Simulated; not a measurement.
# The vacancy V_N (site 1) in Be3N2 (P6_3/mmc) at charge +2, part 2 of 2

Aim: the structure, spin and electronic states of V_N (site 1) in Be3N2 (P6_3/mmc) with charge +2. The model is a cell of 120 host atoms with 1 N taken out.

Plane-wave PAW DFT, PBEsol; relaxation and single points of a defect supercell at fixed charge in a uniform background.

So far: The starting structure; Relaxing the atoms, PBEsol.

**3. Single point**

Level of this step: plane-wave PAW DFT, PBEsol; single point of a charged defect supercell on the structure relaxed with PBEsol.

The relaxed structure is kept and the sampling changed to a 2×2×2 shifted mesh. This run also reports how far each state near the gap is spread, and the spin density at the nuclei.

The sampling is now a 2×2×2 shifted mesh.

Contents of qp2_M1.point/input.yaml:

```yaml
crystal:
  checkpoint: "../qp2_M1.relax.run"
  host: checkpoint
total_charge: 2
basis:
  ecutwfc: 420
  xc_grid: 2
hamiltonian:
  xc: pbesol
kpoints:
  mp_grid: { grid: [2, 2, 2], shift: [0.5, 0.5, 0.5] }
magnetization:
  spin_polarized: true
  initial_magnetization: 1
  spin_locking: { lock_magnetization: hard }
scf:
  occupations: { method: fermi_dirac, width: 0.01 }
  max_iter: 100
output:
  forces: true
  eigenvalues: true
  charged_corrections:
    epsilon: [4.54, 4.54, 5.47]
    static_epsilon: [11.71, 11.71, 32.82]
    defect_position: [0.5, 0.5, 0.5]
  eigenstates: { localisation: true }
  populations: true
  efg: {}
checkpoint:
  read: "../qp2_M1.relax.run"
  write: "../qp2_M1.point.run"
  compress: false
  write_wavefunctions: false
  write_every: 100000
```

Command:

```console
> dft run input.yaml --threads 4 --pin off --max-ram 7536MiB --backend cpu --events-out ev --progress --plain --runs-dir out
```

Numbers of over 12 decimals in the logs are rounded to 6 here.

Output:

```text
[...]
crystal.checkpoint: the structure is that of <dir>, a `relax` run, at its step 6: its result, under pbesol at a charge of 2 e; 119 atoms read, 0 with a starting moment; crystal.structure_sha256 for this input is
[...]
Crystal: 119 atoms, lattice volume = 812.349 Å³
Basis set: ecut = 420 eV, 15933 PW (Γ), exchange–correlation on 144×144×144 points (8 copies of the dense FFT grid, shifted against one another)
Bands: 308, of which v1, the nominal top of the filled ones, is band 189 counted from 1 (188 counted from 0)
Symmetry: 1 space group operations
[...]
k-points: 4 of 8 (time reversal used)
[...]
Starting moments: Σ|m| = 1 μB on 119 of 119 sites; this step starts from the density that it was given
[...]
iter 1 solved again at ethr=2.28e-7 eV; its pass at ethr=3.10e-3 eV (dr2=8.60e-4 eV) is discarded
[...]
SCF iter   7: F=-24441.993160 eV  HF=-24441.993160 eV  |F-HF|=2.11e-10  |Δ(HF+E_count)|=   1.17e-9  Δρ=1.83e-7 (↑1.37e-7 ↓1.83e-7)  dr2=5.56e-10  dr2_m=1.00e-10  M=1.000 μB ∫|m|=1.027 μB  ethr=3.84e-12  ⟨swp⟩=3.1  Hψ=4726  notcnv=0
SCF 1 converged in 7 iterations: F = -24441.993160 eV  dr2 = 5.56e-10
[...]
SCF converged after 7 iterations
Stability checked in part: among states of this total moment the steps that led to this state did not find it unstable. No probe was made; neither looks for a lower state of another moment (fixed_total_moment; see scf.lower_state_search)
Magnetization: 1.0000 μB (189.0000 up, 188.0000 down)
Absolute magnetization: 1.0276 μB (∫|ρ↑−ρ↓|, with the PAW one-centre terms)
[...]
Per-site moments (μB) at R_I (Å): [(4.071081905800635e-5, 0.686216), (-1.4510697087679547e-5, 0.685375), (4.032749593099758e-5, 0.686196), [... 116 left out ...]
Free energy (F): -24441.993160 eV
[...]
Internal energy: -24441.993160 eV  (E = F + TS)
E sigma→0 (E₀):  -24441.993160 eV
Fermi energy:    8.693689 (↑ 9.965857, ↓ 8.322722) eV
[...]
--- Forces (eV/Å), atoms counted from 1 ---
  atom   1  Be    -0.00062903    -0.00599727     0.00057660
  atom   2  Be     0.00016901    -0.00641961    -0.00448511
  [... 3 atoms left out ...]
  atom   6  Be     0.00105340    -0.00745169    -0.00148267
  [... 16 atoms left out ...]
  atom  23  N      0.00650845     0.00784233     0.00124442
  atom  24  N     -0.00496951     0.00072941     0.00145111
  [... 17 atoms left out ...]
  atom  42  Be    -0.00884225    -0.01598100    -0.00221148
  [... 27 atoms left out ...]
  atom  70  Be     0.00303982    -0.01627361    -0.00145535
  [... 23 atoms left out ...]
  atom  94  Be    -0.00758740     0.01761397     0.00387488
  atom  95  Be     0.00797606     0.01670057     0.00240014
  [... 5 atoms left out ...]
  atom 101  Be     0.00084156     0.01176799    -0.00178360
  [... 1 atom left out ...]
  atom 103  Be     0.00059737     0.00261309    -0.01191727
  [... 2 atoms left out ...]
  atom 106  Be     0.00022017    -0.00199598     0.01335750
  [... 13 atoms left out ...]
  max |Σ_I F_I| component: 1.47e-5 eV/Å
--- PAW observables at the nuclei: V_zz in 10²¹ V/m², potentials from the cell's mean, atoms counted from 1 ---
  [... 10 lines on atoms farther from the defect left out ...]
  atom   6  Be V_zz =    +0.905226   η = 0.3812   by run symmetry: allowed
            electrostatic potential = -243.618769 V   contact ρ = 235.904237 e/Å³   contact ρ_s (e/Å³): all electrons +0.003420, valence +0.022089
  [... 32 lines on atoms farther from the defect left out ...]
  atom  23  N  V_zz =    -1.789966   η = 0.1495   by run symmetry: allowed
[...]
atom  24  N  V_zz =    -1.790817   η = 0.1480   by run symmetry: allowed
[...]
atom  42  Be V_zz =    +0.903568   η = 0.3831   by run symmetry: allowed
[...]
atom  70  Be V_zz =    +0.905225   η = 0.3822   by run symmetry: allowed
[...]
atom  94  Be V_zz =    +0.902690   η = 0.3824   by run symmetry: allowed
[...]
atom  95  Be V_zz =    +0.903404   η = 0.3825   by run symmetry: allowed
[...]
atom 101  Be V_zz =    +0.903692   η = 0.3821   by run symmetry: allowed
[...]
atom 103  Be V_zz =    +1.280143   η = 0.0009   by run symmetry: allowed
[...]
atom 106  Be V_zz =    +1.279881   η = 0.0008   by run symmetry: allowed
[...]
F Makov-Payne    = n/a  (the rows are of the electrons' constant alone; dft place-levels tells what screens the charge)
[...]
--- Band table (eV; the first three rows and the last of 8) ---
[...]
[... further k-points left out ...]
--- Löwdin populations: 119 sites ---
  site symbol       q [e]    m [muB]
     0     Be      0.5188     0.0000
     1     Be      0.5182     0.0000
  [... 3 atoms left out ...]
     5     Be      0.5687     0.0463
  [... 16 atoms left out ...]
    22      N      6.7816     0.0216
    23      N      6.7816     0.0215
  [... 17 atoms left out ...]
    41     Be      0.5688     0.0465
  [... 27 atoms left out ...]
    69     Be      0.5686     0.0463
  [... 23 atoms left out ...]
    93     Be      0.5690     0.0467
    94     Be      0.5689     0.0466
  [... 5 atoms left out ...]
   100     Be      0.5690     0.0465
  [... 1 atom left out ...]
   102     Be      0.5362     0.0053
  [... 2 atoms left out ...]
   105     Be      0.5362     0.0053
  [... 13 atoms left out ...]
  spilling = 0.049844 (of n_electrons = 377.000000)
```

Elapsed: 5 min, on 4 threads of Arm Neoverse V1, shared host; peak memory 5.1 GiB.

Under PBEsol at a 2×2×2 shifted mesh the largest force component on this structure is 0.04 eV/Å.

States next to the filling edge at the first k-point, on the run's own zero (eigenstates.tsv). The participation number counts the atoms that a state is spread over, of 119; bands count from 0.

```csv
spin,band,energy (eV),occupation,participation,largest share on,share
down,182,7.072,1.00,58.5,N49,0.03
down,183,7.151,1.00,48.6,N26,0.04
down,184,7.195,1.00,62.4,N28,0.03
down,185,7.230,1.00,60.3,N26,0.03
down,186,7.257,1.00,53.9,N88,0.03
down,187,7.530,1.00,59.3,N26,0.03
down,188,9.073,0.00,20.4,Be94,0.08
down,189,11.803,0.00,45.5,Be6,0.07
down,190,12.103,0.00,34.8,Be70,0.07
down,191,12.173,0.00,26.6,Be103,0.09
down,192,12.217,0.00,104.8,Be13,0.01
up,183,7.142,1.00,48.4,N26,0.04
up,184,7.184,1.00,61.9,N28,0.03
up,185,7.224,1.00,60.5,N26,0.03
up,186,7.251,1.00,53.6,N88,0.03
up,187,7.523,1.00,58.9,N26,0.03
up,188,8.401,1.00,22.8,Be94,0.08
up,189,11.576,0.00,29.4,Be6,0.09
up,190,11.809,0.00,18.3,Be70,0.11
up,191,11.906,0.00,23.1,Be103,0.09
up,192,12.205,0.00,105.3,Be13,0.01
up,193,12.223,0.00,85.1,Be107,0.02
```

Under PBEsol at the first k-point of a 2×2×2 shifted mesh, the highest filled state is spin up, spread over 23 of 119 atoms, and the lowest empty one, 0.67 eV above it, is spin down, spread over 20 of 119 atoms.

Löwdin populations of the atoms near the centre, and their excess over far atoms of the same element, which can also hold differences between inequivalent host sites (the log counts sites from 0):

| atom | distance from the centre (Å) | electrons | excess |
| --- | --- | --- | --- |
| Be42 | 2.04 | 0.569 | 0.051 |
| Be70 | 2.04 | 0.569 | 0.050 |
| Be101 | 2.04 | 0.569 | 0.051 |
| Be94 | 2.04 | 0.569 | 0.051 |
| Be6 | 2.04 | 0.569 | 0.051 |
| Be95 | 2.04 | 0.569 | 0.051 |
| Be103 | 2.42 | 0.536 | 0.018 |
| Be106 | 2.42 | 0.536 | 0.018 |

The atoms' spheres hold 0.30 of the 1 μB, none over 0.02 μB.

Contact couplings A = (2/3) μ0 ge μB gN μN ρs / (2S h), for each element's most abundant magnetic isotope:

```
 atom  isotope  distance from the centre (Å)  contact spin density (e/Å³)  A (MHz)
Be106      9Be                          2.42                       0.0593     -5.5
Be103      9Be                          2.42                       0.0593     -5.5
 N109      14N                          4.85                        0.105      5.0
  N53      14N                          5.67                       0.0850      4.1
  N84      14N                          5.67                       0.0850      4.1
 N117      14N                          2.93                       0.0285      1.4
  N57      14N                          2.92                       0.0285      1.4
 N118      14N                          2.93                       0.0285      1.4
  N85      14N                          2.92                       0.0285      1.4
 N115      14N                          2.92                       0.0285      1.4
```

From the caveats of place-levels on the PBEsol run of this state at a 2×2×2 shifted mesh, each cut to its opening words:

- charge +2 (1 μB): it parts from the run at its places by a charge that spreads by about 2 Å along one vector (1.5 Å or more is wide), by its potential at epsilon [4.54, 4.54, [...]
- charge +2 (1 μB): its alignment with the host at atomic sites is doubtful: the mean over the far sites moves by +0.0514 eV from their farther parts to their nearer, more than [...]

**4. Results**

| Item | Value |
| --- | --- |
| charge | +2 |
| total moment | 1.00 μB, locked in the input |
| energy gained in the first finished relaxation of this state as set up | 4.28 eV, from the randomly displaced start |
| largest displacement from the ideal sites | 0.24 Å |
| atoms nearest to the centre | Be 2.04, Be 2.04, Be 2.04, Be 2.04, Be 2.04, Be 2.04 Å |
| highest filled state at the first k-point | spin up, spread over 23 of 119 atoms |
| lowest empty state at the first k-point | 0.67 eV above it, spin down, spread over 20 of 119 atoms |
| largest contact hyperfine coupling | -5.5 MHz (9Be, Be106) |

At charge +2 the cell relaxes by 4.28 eV from its start (a figure that depends in part on that start) in its first finished relaxation; after the last one (PBEsol) atoms stand up to 0.24 Å from the ideal sites; at the first k-point the highest filled state is spread over 23 of 119 atoms and the lowest empty one lies 0.67 eV above it. place-levels (PBEsol) holds charge +2 at 1 μB, and puts (+3/+2) at 0.46 eV (no change of the lowest state) and (+2/+1) at 0.34 eV (no change of the lowest state) above the valence top, with a gap of 3.25 eV. The energy fell by 4.280 eV from the randomly displaced start; against the sites as typed, Be6 ends farthest off, by 0.24 Å, once the mean shift is taken out. Against a neutral run at the same places, place-levels reads the difference in charge as wide (2.03 Å where it is widest against the cell, wide from 1.47 Å); the carrier so read can be that of either run. Limits: PBEsol makes the gap too small and tends to spread out bound carriers.

[Logs are printed without paths, hosts, clocks, repeated set-up lines and the standing remarks that a program may print on its own settings, such as how far it seeks lower states.]

[Hosts, paths, dates, database ids (printed as entryN), source tags and the programs' standing remarks are cut or masked in the printed files.]

[A defect's name tells the site on which it was built; relaxed atoms can leave that site.]

[For some hosts the program warned that the k-mesh of the response run may be too coarse for force constants and the static dielectric constant; such warnings are not shown here.]
